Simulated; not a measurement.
# GdSe with antiparallel moments: spectral function in the small cell's zone, part 2 of 2

Aim: the bands of GdSe with antiparallel moments unfolded onto the small cell's zone, to see what the magnetic order does to them. Spin–orbit coupling is left out of the bands unless a step names it.

DFT, LDA+U, plane-wave PAW, default files, scalar-relativistic.

So far: Starting point; Unfolding onto the small cell.

**2. Unfolding onto the small cell (continued)**

Shapes are the site's partial DOS without matrix elements, which overweights lines from ligand s bands. The intensity by emission energy less the core level's binding energy, zero at the Fermi level; read off at these points; values in % of the unpolarised maximum:

| emission energy less the core level's binding energy (eV) | Se K-beta valence | Se L3-N1 |
| --- | --- | --- |
| -25.0 | 1.18 | 0.900 |
| -24.0 | 1.68 | 1.58 |
| -23.0 | 1.91 | 1.69 |
| -22.0 | 2.11 | 2.38 |
| -21.0 | 2.00 | 2.40 |
| -20.0 | 1.56 | 2.15 |
| -19.0 | 1.36 | 2.75 |
| -18.0 | 1.37 | 4.22 |
| -17.0 | 1.48 | 7.65 |
| -16.0 | 1.69 | 17.9 |
| -15.0 | 2.01 | 59.5 |
| -14.2 | 2.34 | 99.2 |
| -14.0 | 2.43 | 91.9 |
| -13.0 | 2.99 | 29.3 |
| -12.0 | 3.83 | 10.6 |
| -11.0 | 5.15 | 5.32 |
| -10.0 | 7.36 | 3.28 |
| -9.0 | 11.2 | 2.46 |
| -8.0 | 18.6 | 1.72 |
| -7.0 | 35.2 | 1.53 |
| -6.0 | 65.4 | 2.11 |
| -5.0 | 95.7 | 2.23 |
| -4.6 | 99.9 | 2.16 |
| -4.0 | 89.5 | 1.61 |
| -3.0 | 51.6 | 0.792 |
| -2.0 | 26.6 | 0.581 |
| -1.0 | 16.3 | 0.654 |
| 0.0 | 10.8 | 0.597 |
| 1.0 | 6.95 | 0.339 |

Recipe: projected DOS times atomic cross section and asymmetry factor (linear light, 54.7° from the polarisation), occupied states only, Fermi edge at 300 K, a Lorentzian width of 0.05 eV growing by 0.03 eV per eV of binding energy, and a resolution of 0.45 eV. Curves are cut 10 eV under the photon energy, above any shell that the free atom's threshold puts out of reach, or at the lower edge of the window: 11.2 eV at 21.2 eV, 25.6 eV at 150 eV, 25.6 eV at 1486.7 eV, 25.6 eV at 5414.7 eV and 25.6 eV at 5950 eV. A star in tables and legends marks shells that hold the states left over by the projection (0.2 % of the filled ones), a stand-in for orbitals that the files don't project on. Matrix elements of the solid and inelastic losses aren't modelled, nor non-dipole terms, which matter above 3 keV.

Share of each shell in the spectrum's area (%), by photon energy:

| shell | 21.2 eV | 150 eV | 1486.7 eV | 5414.7 eV | 5950 eV |
| --- | --- | --- | --- | --- | --- |
| Gd 5p | 0.0 | 3.9 | 29.4 | 66.2 | 67.9 |
| Gd 5d | 45.5 | 0.3 | 4.9 | 4.5 | 4.3 |
| Gd 4f | 3.7 | 92.5 | 52.4 | 10.2 | 8.7 |
| Se 4s | 0.0 | 1.3 | 4.7 | 10.1 | 10.4 |
| Se 4p | 50.7 | 1.9 | 8.3 | 8.4 | 8.1 |

States with weight above 0.08 nearest the zero at Γ of the zone, within the window kept, -9.0 to 2.1 eV (levels that the program groups as degenerate share a row):

| E (eV) | weight, total | spin |
| --- | --- | --- |
| -0.25 | 1.96 | down |
| -0.25 | 1.96 | up |
| -0.24 | 0.98 | down |
| -0.24 | 0.98 | up |
| 0.64 | 1.00 | down |
| 0.64 | 1.00 | up |
| 0.65 | 1.98 | down |
| 0.65 | 1.98 | up |
| 1.63 | 0.30 | down |
| 1.63 | 0.30 | up |

At this lattice the functional leaves a pressure of -3.2 GPa, which narrows the bands against the functional's own equilibrium. At the Fermi level the DOS is 1.22 states/eV a cell, and on the broadened curves Gd 5d holds 78 % of the total there.

**3. The host crystal**

System of this step: GdSe. It takes space group Fm-3m (No. 225, cubic). The conventional cell has a = 5.771 Å, b = 5.771 Å, c = 5.771 Å, α = 90.00°, β = 90.00°, γ = 90.00°. Nearest to Gd lie 6 Se at 2.89 Å. Nearest to Se lie 6 Gd at 2.89 Å. Farther neighbours and most contacts between anions are not listed.

The perfect host is the reference for the supercell.

Input file input.yaml:

```yaml
crystal:
  lattice:
    - [0.0, 2.8855, 2.8855]
    - [2.8855, 0.0, 2.8855]
    - [2.8855, 2.8855, 0.0]
  atoms:
    - { symbol: Gd, position: [0.0, 0.0, 0.0], spin: 7.0 }
    - { symbol: Se, position: [0.5, 0.5, 0.5] }
magnetization:
  spin_polarized: true
kpoints:
  mp_grid: { grid: [8, 8, 8] }
  band_path:
    path:
      - [[0.0, 0.0, 0.0], [0.5, 0.0, 0.5], [0.625, 0.25, 0.625]]
      - [[0.375, 0.375, 0.75], [0.0, 0.0, 0.0], [0.5, 0.5, 0.5], [0.5, 0.25, 0.75], [0.5, 0.0, 0.5]]
    npoints: 11
scf:
  occupations: { method: fermi_dirac, width: 0.02 }
  n_extra_bands: 12
hamiltonian:
  xc: lda
  pseudopotentials: { kind: paw }
  hubbard: [{ species: Gd, l: f, u_eff: 6 }]
output:
  forces: true
  stress: true
  dos:
    projected: true
    de: 0.05
    e_range: [-30, 12]
    nscf_kmesh: { grid: [12, 12, 12] }
  fatbands: true
```

Run with:

```
> dft run input.yaml --threads 2 --pin off --max-ram 6144MiB --backend cpu --events-out ev --progress --plain --runs-dir out
```

Numbers of over 12 decimals in the logs are rounded to 6 here.

What it wrote:

```text
[...]
Crystal: 2 atoms, lattice volume = 48.050 Å³
Basis set: ecut = 420 eV, 941 PW (Γ)
Bands: 29, of which v1, the nominal top of the filled ones, is band 17 counted from 1 (16 counted from 0)
Symmetry: 48 space group operations
[...]
k-points: 29 of 512
[...]
Starting moments: Σ|m| = 7 μB on 1 of 2 sites
[...]
SCF iter   1: F=—  HF=-14514.739216 eV  |F-HF|=—  |Δ(HF+E_count)|=         —  Δρ=4.64e-2 (↑4.64e-2 ↓3.09e-2)  dr2=4.40e0  dr2_m=1.41e-1  M=6.866 μB ∫|m|=6.973 μB  β_m=0.30  ethr=3.10e-3  ⟨swp⟩=5.6  Hψ=6924  notcnv=0
[...]
SCF iter  11: F=-14513.693729 eV  HF=-14513.693729 eV  |F-HF|=5.72e-9  |Δ(HF+E_count)|=   7.60e-9  Δρ=4.84e-6 (↑2.04e-6 ↓4.84e-6)  dr2=1.13e-8  dr2_m=3.60e-9  M=7.259 μB ∫|m|=7.323 μB  ethr=2.39e-10  ⟨swp⟩=9.0  Hψ=8283  notcnv=0
SCF 1 converged in 11 iterations: F = -14513.693729 eV  dr2 = 1.13e-8
[...]
NSCF: frozen V_eff on 68 k-points
[...]
SCF converged after 11 iterations
Magnetization: 7.2594 μB (20.6297 up, 13.3703 down)
Absolute magnetization: 7.3202 μB (∫|ρ↑−ρ↓|, with the PAW one-centre terms)
[...]
Per-site moments (μB) at R_I (Å): [(7.084259, 1.19026875), (-0.026737, 1.19026875)]
Free energy (F): -14513.693729 eV
[...]
Internal energy: -14513.692140 eV  (E = F + TS)
E sigma→0 (E₀):  -14513.692934 eV
Entropy (-TS):   -0.001589 eV (-0.795 meV/atom)
Fermi energy:    14.194385 eV
[...]
--- Stress (GPa, compression-positive) ---
       -3.013105       0.000000      -0.000000
        0.000000      -3.013105      -0.000000
       -0.000000      -0.000000      -3.013105
  P = ⅓ Tr σ = -3.0131 GPa (-30.131 kbar)
--- Band table (eV; the first three rows and the last of 58) ---
  k-point 0 ↑: bands = [... 13 lower, 5.1788, 5.2403, 5.2403, 5.2403, 11.4726, 11.4726, 11.4726, 13.6733, ... 8 higher]
  k-point 1 ↑: bands = [... 13 lower, 5.1848, 5.2327, 5.2327, 5.2406, 10.4510, 10.9071, 10.9071, 13.8844, ... 8 higher]
  k-point 2 ↑: bands = [... 13 lower, 5.1999, 5.2152, 5.2152, 5.2415, 8.9473, 10.0478, 10.0478, 14.2548, ... 8 higher]
  k-point 28 ↓: bands = [... 13 lower, 15.0900, 15.0900, 16.1972, 16.1972, 16.1973, 16.2728, 16.3052, 16.6075, ... 8 higher]
Occupation matrices written to <dir>
```

The job ended after 11 s (2 threads of Arm Neoverse V1, shared host; peak memory 0.42 GiB; 22 s of CPU time).

This step gave:

| Item | Value |
| --- | --- |
| free energy | -14513.6937 eV |
| energy at zero smearing | -14513.6929 eV |
| smearing term TS | 0.001589 eV |
| Fermi energy | 14.19 eV |
| magnetization | 7.259 μB |
| absolute magnetization | 7.320 μB |
| site moments | 7.084, -0.02674 μB |
| symmetry operations | 48 |
| pressure | -3.013 GPa |
| DOS at the Fermi level | 1 states/eV/cell |

The electronic bands at the labelled points (eV, zero at the Fermi level; # counts the bands kept):

| point | up #11 | up #12 | up #13 | up #14 | down #4 | down #5 | down #6 | down #7 |
| --- | --- | --- | --- | --- | --- | --- | --- | --- |
| Γ | -0.52 | -0.52 | -0.52 | 0.31 | 0.15 | 0.15 | 0.15 | 0.84 |
| 0.45 of the way | -1.50 | 0.75 | 1.15 | 1.59 | -0.97 | 1.49 | 1.53 | 1.70 |
| X | -2.42 | 1.47 | 2.32 | 3.03 | -1.91 | 1.97 | 2.00 | 2.03 |
| 0.55 of the way | -1.71 | 2.08 | 2.83 | 2.88 | -1.30 | 1.94 | 1.98 | 2.01 |
| U | -0.72 | 2.41 | 2.52 | 2.75 | -0.34 | 1.85 | 1.94 | 1.99 |
| jump to K | -0.72 | 2.41 | 2.52 | 2.75 | -0.34 | 1.85 | 1.94 | 1.99 |
| 0.45 of the way | 0.58 | 0.79 | 1.28 | 2.01 | 0.83 | 1.15 | 1.69 | 1.89 |
| Γ | -0.52 | -0.52 | -0.52 | 0.31 | 0.15 | 0.15 | 0.15 | 0.84 |
| 0.45 of the way | -0.03 | 0.35 | 0.35 | 2.49 | 0.35 | 0.95 | 0.95 | 1.92 |
| L | 2.01 | 2.06 | 2.06 | 2.17 | 1.45 | 1.92 | 1.92 | 2.03 |
| 0.45 of the way | 0.93 | 1.26 | 2.42 | 3.41 | 1.15 | 1.50 | 1.94 | 1.99 |
| W | 0.67 | 0.67 | 2.16 | 2.75 | 0.90 | 0.90 | 2.01 | 2.01 |
| 0.45 of the way | -1.09 | 1.93 | 2.28 | 2.99 | -0.75 | 1.84 | 2.00 | 2.01 |
| X | -2.42 | 1.47 | 2.32 | 3.03 | -1.91 | 1.97 | 2.00 | 2.03 |

Of the projections kept (Gd s, Gd d, Gd f, Se s, Se p, not projected), the largest for each band there; the rest of the weight can lie on other orbitals:

| point | up #11 | up #12 | up #13 | up #14 | down #4 | down #5 | down #6 | down #7 |
| --- | --- | --- | --- | --- | --- | --- | --- | --- |
| Γ | Gd d 0.98 | Gd d 0.98 | Gd d 0.98 | Gd d 0.98 | Gd d 0.96 | Gd d 0.96 | Gd d 0.96 | Gd s 0.63 |
| X | Gd d 0.99 | Gd d 0.98 | Gd s 0.80 | Gd d 1.00 | Gd d 0.98 | Gd f 0.98 | Gd f 0.99 | Gd f 0.99 |
| U | Gd d 0.79 | Gd d 0.98 | Gd d 0.84 | Gd d 0.49 | Gd d 0.77 | Gd f 0.90 | Gd f 0.94 | Gd f 0.96 |
| K | Gd d 0.79 | Gd d 0.98 | Gd d 0.84 | Gd d 0.49 | Gd d 0.77 | Gd f 0.90 | Gd f 0.94 | Gd f 0.96 |
| Γ | Gd d 0.98 | Gd d 0.98 | Gd d 0.98 | Gd d 0.98 | Gd d 0.96 | Gd d 0.96 | Gd d 0.96 | Gd s 0.63 |
| L | not projected 1.00 | Gd d 0.97 | Gd d 0.97 | Gd d 0.71 | Gd f 0.61 | Gd f 0.97 | Gd f 0.97 | Gd f 0.99 |

The DOS has structure finer than the step of the table below, so its rows give means over 1 eV, whole bins alone (the curve runs from -25.4 to 7.33 eV). Peaks (eV: height): total -23.7: 13.7, -21.4: 9.83, -9.0: 64.8, 2.1: 21.5; Gd 4f -9.0: 64.6, 2.1: 19.3; Se 4p -5.7: 1.17, -4.6: 3.90; Gd 5d -4.7: 1.39, 2.4: 1.98, 2.9: 3.02, 3.9: 2.05; Gd 6s 2.4: 0.276, 2.9: 0.323, 3.1: 0.366, 3.9: 0.251.

* holds the states left over by the projection beside any projected weight of its own. Table of DOS by E, zero at the Fermi level; means over each step; 7 of 8 lines; values in states/eV/cell:

| E (eV) | total | Gd 4f | Se 4p | Gd 5d | Gd 6s | Gd 6p* | Se 4s |
| --- | --- | --- | --- | --- | --- | --- | --- |
| -24 | 2.93 | 8.7e-5 | 0.0357 | 0.0108 | 0.00678 | 0 | 0.0136 |
| -23 | 0.0714 | 0 | 3.2e-4 | 5.7e-5 | 8.1e-6 | 0 | 0 |
| -22 | 1.41 | 0 | 0.0290 | 0.0108 | 0.00899 | 0 | 0.0242 |
| -21 | 1.59 | 0 | 0.0202 | 0.00439 | 0.00115 | 0 | 0.00157 |
| -20 | 0 | 0 | 0 | 0 | 0 | 0 | 0 |
| -19 | 0 | 0 | 0 | 0 | 0 | 0 | 0 |
| -18 | 0 | 0 | 0 | 0 | 0 | 0 | 0 |
| -17 | 0 | 0 | 0 | 0 | 0 | 0 | 0 |
| -16 | 0 | 0 | 0 | 0 | 0 | 0 | 0 |
| -15 | 0.253 | 6.4e-4 | 5.3e-4 | 0.0131 | 0.0556 | 0.00522 | 0.177 |
| -14 | 1.75 | 0.00771 | 0.00194 | 0.215 | 0.0807 | 0.0574 | 1.38 |
| -13 | 0 | 0 | 0 | 0 | 0 | 0 | 0 |
| -12 | 0 | 0 | 0 | 0 | 0 | 0 | 0 |
| -11 | 0 | 0 | 0 | 0 | 0 | 0 | 0 |
| -10 | 0 | 0 | 0 | 0 | 0 | 0 | 0 |
| -9 | 7.00 | 6.97 | 0.0148 | 0.00301 | 0.00269 | 0.00159 | 0.00406 |
| -8 | 0 | 0 | 0 | 0 | 0 | 0 | 0 |
| -7 | 0.0493 | 1.6e-4 | 0.0284 | 0.0125 | 0.00769 | 2.2e-4 | 2.6e-4 |
| -6 | 1.21 | 0.00554 | 0.775 | 0.240 | 0.165 | 0.0145 | 0.0113 |
| -5 | 2.40 | 0.00873 | 1.71 | 0.553 | 0.0633 | 0.0494 | 0.0139 |
| -4 | 2.19 | 0.0213 | 1.65 | 0.459 | 0.00811 | 0.0431 | 0.00713 |
| -3 | 0.154 | 0.00324 | 0.128 | 0.0200 | 3.0e-4 | 0.00216 | 2.8e-4 |
| -2 | 0.0903 | 2.4e-4 | 0.00873 | 0.0791 | 2.4e-4 | 0.00187 | 1.0e-4 |
| -1 | 0.454 | 0.00591 | 0.0468 | 0.382 | 0.00377 | 0.0140 | 0.00168 |
| 0 | 0.988 | 0.0384 | 0.0842 | 0.783 | 0.0272 | 0.0459 | 0.00947 |
| 1 | 1.63 | 0.194 | 0.0831 | 1.14 | 0.0738 | 0.105 | 0.0341 |
| 2 | 8.60 | 6.23 | 0.158 | 1.80 | 0.186 | 0.156 | 0.0743 |
| 3 | 3.24 | 0.407 | 0.275 | 1.97 | 0.278 | 0.201 | 0.114 |
| 4 | 1.93 | 0.0513 | 0.240 | 1.05 | 0.184 | 0.333 | 0.0737 |
| 5 | 0.981 | 0.0105 | 0.153 | 0.306 | 0.146 | 0.347 | 0.0185 |
| 6 | 0.977 | 0.00545 | 0.146 | 0.248 | 0.121 | 0.449 | 0.00749 |

Maxima picked by a test of local sharpness, so broad peaks and shoulders can be missing; peaks within 0.45 eV of a curve's cut are left out. Valence peaks, by row:

| photon energy (eV) | binding energy (eV) | height (% of the maximum within 13 eV) | main shell | its share (%) |
| --- | --- | --- | --- | --- |
| 21.2 | 9 | 10.1 | Gd 4f | 89.31 |
| 21.2 | 5.6 | 35.35 | Se 4p | 75.3 |
| 21.2 | 4.6 | 100 | Se 4p | 70.34 |
| 21.2 | 0.2 | 23.78 | Gd 5d | 90.03 |
| 150 | 9 | 100 | Gd 4f | 99.96 |
| 1487 | 23.7 | 16.37 | Gd 5p | 98.81 |
| 1487 | 21.5 | 17.38 | Gd 5p | 98.31 |
| 1487 | 14.25 | 8.108 | Se 4s | 84.86 |
| 1487 | 9 | 100 | Gd 4f | 99.72 |
| 1487 | 4.6 | 13.25 | Se 4p | 69.26 |
| 2150 | 23.7 | 33.18 | Gd 5p | 99.05 |
| 2150 | 21.5 | 35.21 | Gd 5p | 98.64 |
| 2150 | 14.25 | 15.18 | Se 4s | 87.45 |
| 2150 | 9 | 100 | Gd 4f | 99.5 |
| 2150 | 5.65 | 8.406 | Se 4p | 65.36 |
| 2150 | 4.6 | 20.95 | Se 4p | 69.7 |
| 2150 | 0.2 | 4.95 | Gd 5d | 79.64 |
| 5950 | 23.7 | 252 | Gd 5p | 99.37 |
| 5950 | 21.5 | 267.2 | Gd 5p | 99.05 |
| 5950 | 14.25 | 111.9 | Se 4s | 92.63 |
| 5950 | 9 | 100 | Gd 4f | 97.02 |
| 5950 | 5.65 | 31.5 | Se 4p | 63.5 |
| 5950 | 4.6 | 74.75 | Se 4p | 71.11 |
| 5950 | 0.2 | 16.71 | Gd 5d | 78.17 |

The spectra weight each projected shell by its atomic cross section (Dirac–Hartree–Slater) and angular factor, for linear light with the analyser at 30° from the polarisation. Broadening, on top of any smearing of the DOS itself: a Gaussian of 0.15 eV and a Lorentzian of 0.05 eV plus 0.05 times the binding energy (full widths), Fermi edge at 300 K. Curves are cut 10 eV under the photon energy, above any shell that the free atom's threshold puts out of reach, or at the lower edge of the window: 11.2 eV at 21.2 eV, 25.4 eV at 150 eV, 25.4 eV at 1486.7 eV, 25.4 eV at 2150 eV and 25.4 eV at 5950 eV. Dipole terms alone, which is rough above 3 keV; no background, satellites or final-state effects.

Share of each shell in the spectrum's area (%), by photon energy:

| shell | 21.2 eV | 150 eV | 1486.7 eV | 2150 eV | 5950 eV |
| --- | --- | --- | --- | --- | --- |
| Gd 5p | 0.0 | 3.1 | 32.7 | 45.0 | 70.0 |
| Gd 5d | 34.9 | 0.2 | 4.9 | 5.4 | 3.7 |
| Gd 4f | 3.9 | 91.9 | 47.3 | 32.0 | 6.4 |
| Se 4s | 0.0 | 2.3 | 5.8 | 7.5 | 12.0 |
| Se 4p | 61.1 | 2.5 | 9.0 | 9.7 | 7.2 |

At this lattice the functional leaves a pressure of -3.0 GPa, which narrows the bands against the functional's own equilibrium. At the Fermi level the DOS is 1.00 states/eV a cell, and on the broadened curves Gd 5d holds 80 % of the total there.

**4. Outcome**

```yaml
least_gap_of_the_main_run_on_its_meshes_and_path: under 0.05 eV or none
weight_of_the_stored_levels_near_the_edges_6_ev_each_way_at_most_held_by_levels_of_under_half_a_state: 14 %, in 5.2 levels a point
strongest_listed_peak_within_13_ev_of_the_zero_at_1486p7_ev: 9.0 eV binding, mostly Gd 4f
strongest_listed_peak_within_13_ev_of_the_zero_at_21p2_ev: 4.6 eV binding, mostly Se 4p
gd_4f_centre_of_the_filled_part: -8.94 eV (7.0 states an atom)
```

In words: In GdSe with antiparallel moments, 69 % of the unfolded weight of the stored levels near the edges (6 eV each way at most) lies in levels of weight 0.8 or more, which follow one band of the small cell, and 14 % in levels under 0.5 (counting the strongest levels, 40 or so a point); close or degenerate levels can share a band's weight without a visible splitting, and the cell has no clear gap on its mesh. At 21.2 eV the valence spectrum has its highest listed peaks within 10.8 eV at 0.6 eV (Gd 5d), 4.6 eV (Se 4p) and 5.7 eV (Se 4p). At 1486.7 eV the valence spectrum has its highest listed peak within 13 eV at 9.0 eV (Gd 4f). The shell named is the one with most of the intensity, cross sections included, not always the one with most states there. The state is magnetic, reached from one typed start. Band theory can't give the multiplets or the screened and unscreened peaks that open f shells show in photoemission, so the f part is a rough guide. Spin–orbit coupling is left out, which matters for the heavy atoms here. Point labels of the unfolded spectra are those of the small cell's ideal zone; band tables of other cells use their own zones, and a strained cell shifts the points a little. In an ordered cell, fractional weights come from the new period, which folds the small cell's bands onto each other and mixes them.

[Logs are printed without paths, hosts, clocks, repeated set-up lines and the standing remarks that a program may print on its own settings, such as how far it seeks lower states.]

[Hosts, paths, dates, database ids (printed as entryN), source tags and the programs' standing remarks are cut or masked in the printed files.]

[Maps of the electrostatic potential energy from the program leave out the sawtooth potential of an applied field or a dipole correction, so their vacuum need not be flat; work functions include it.]
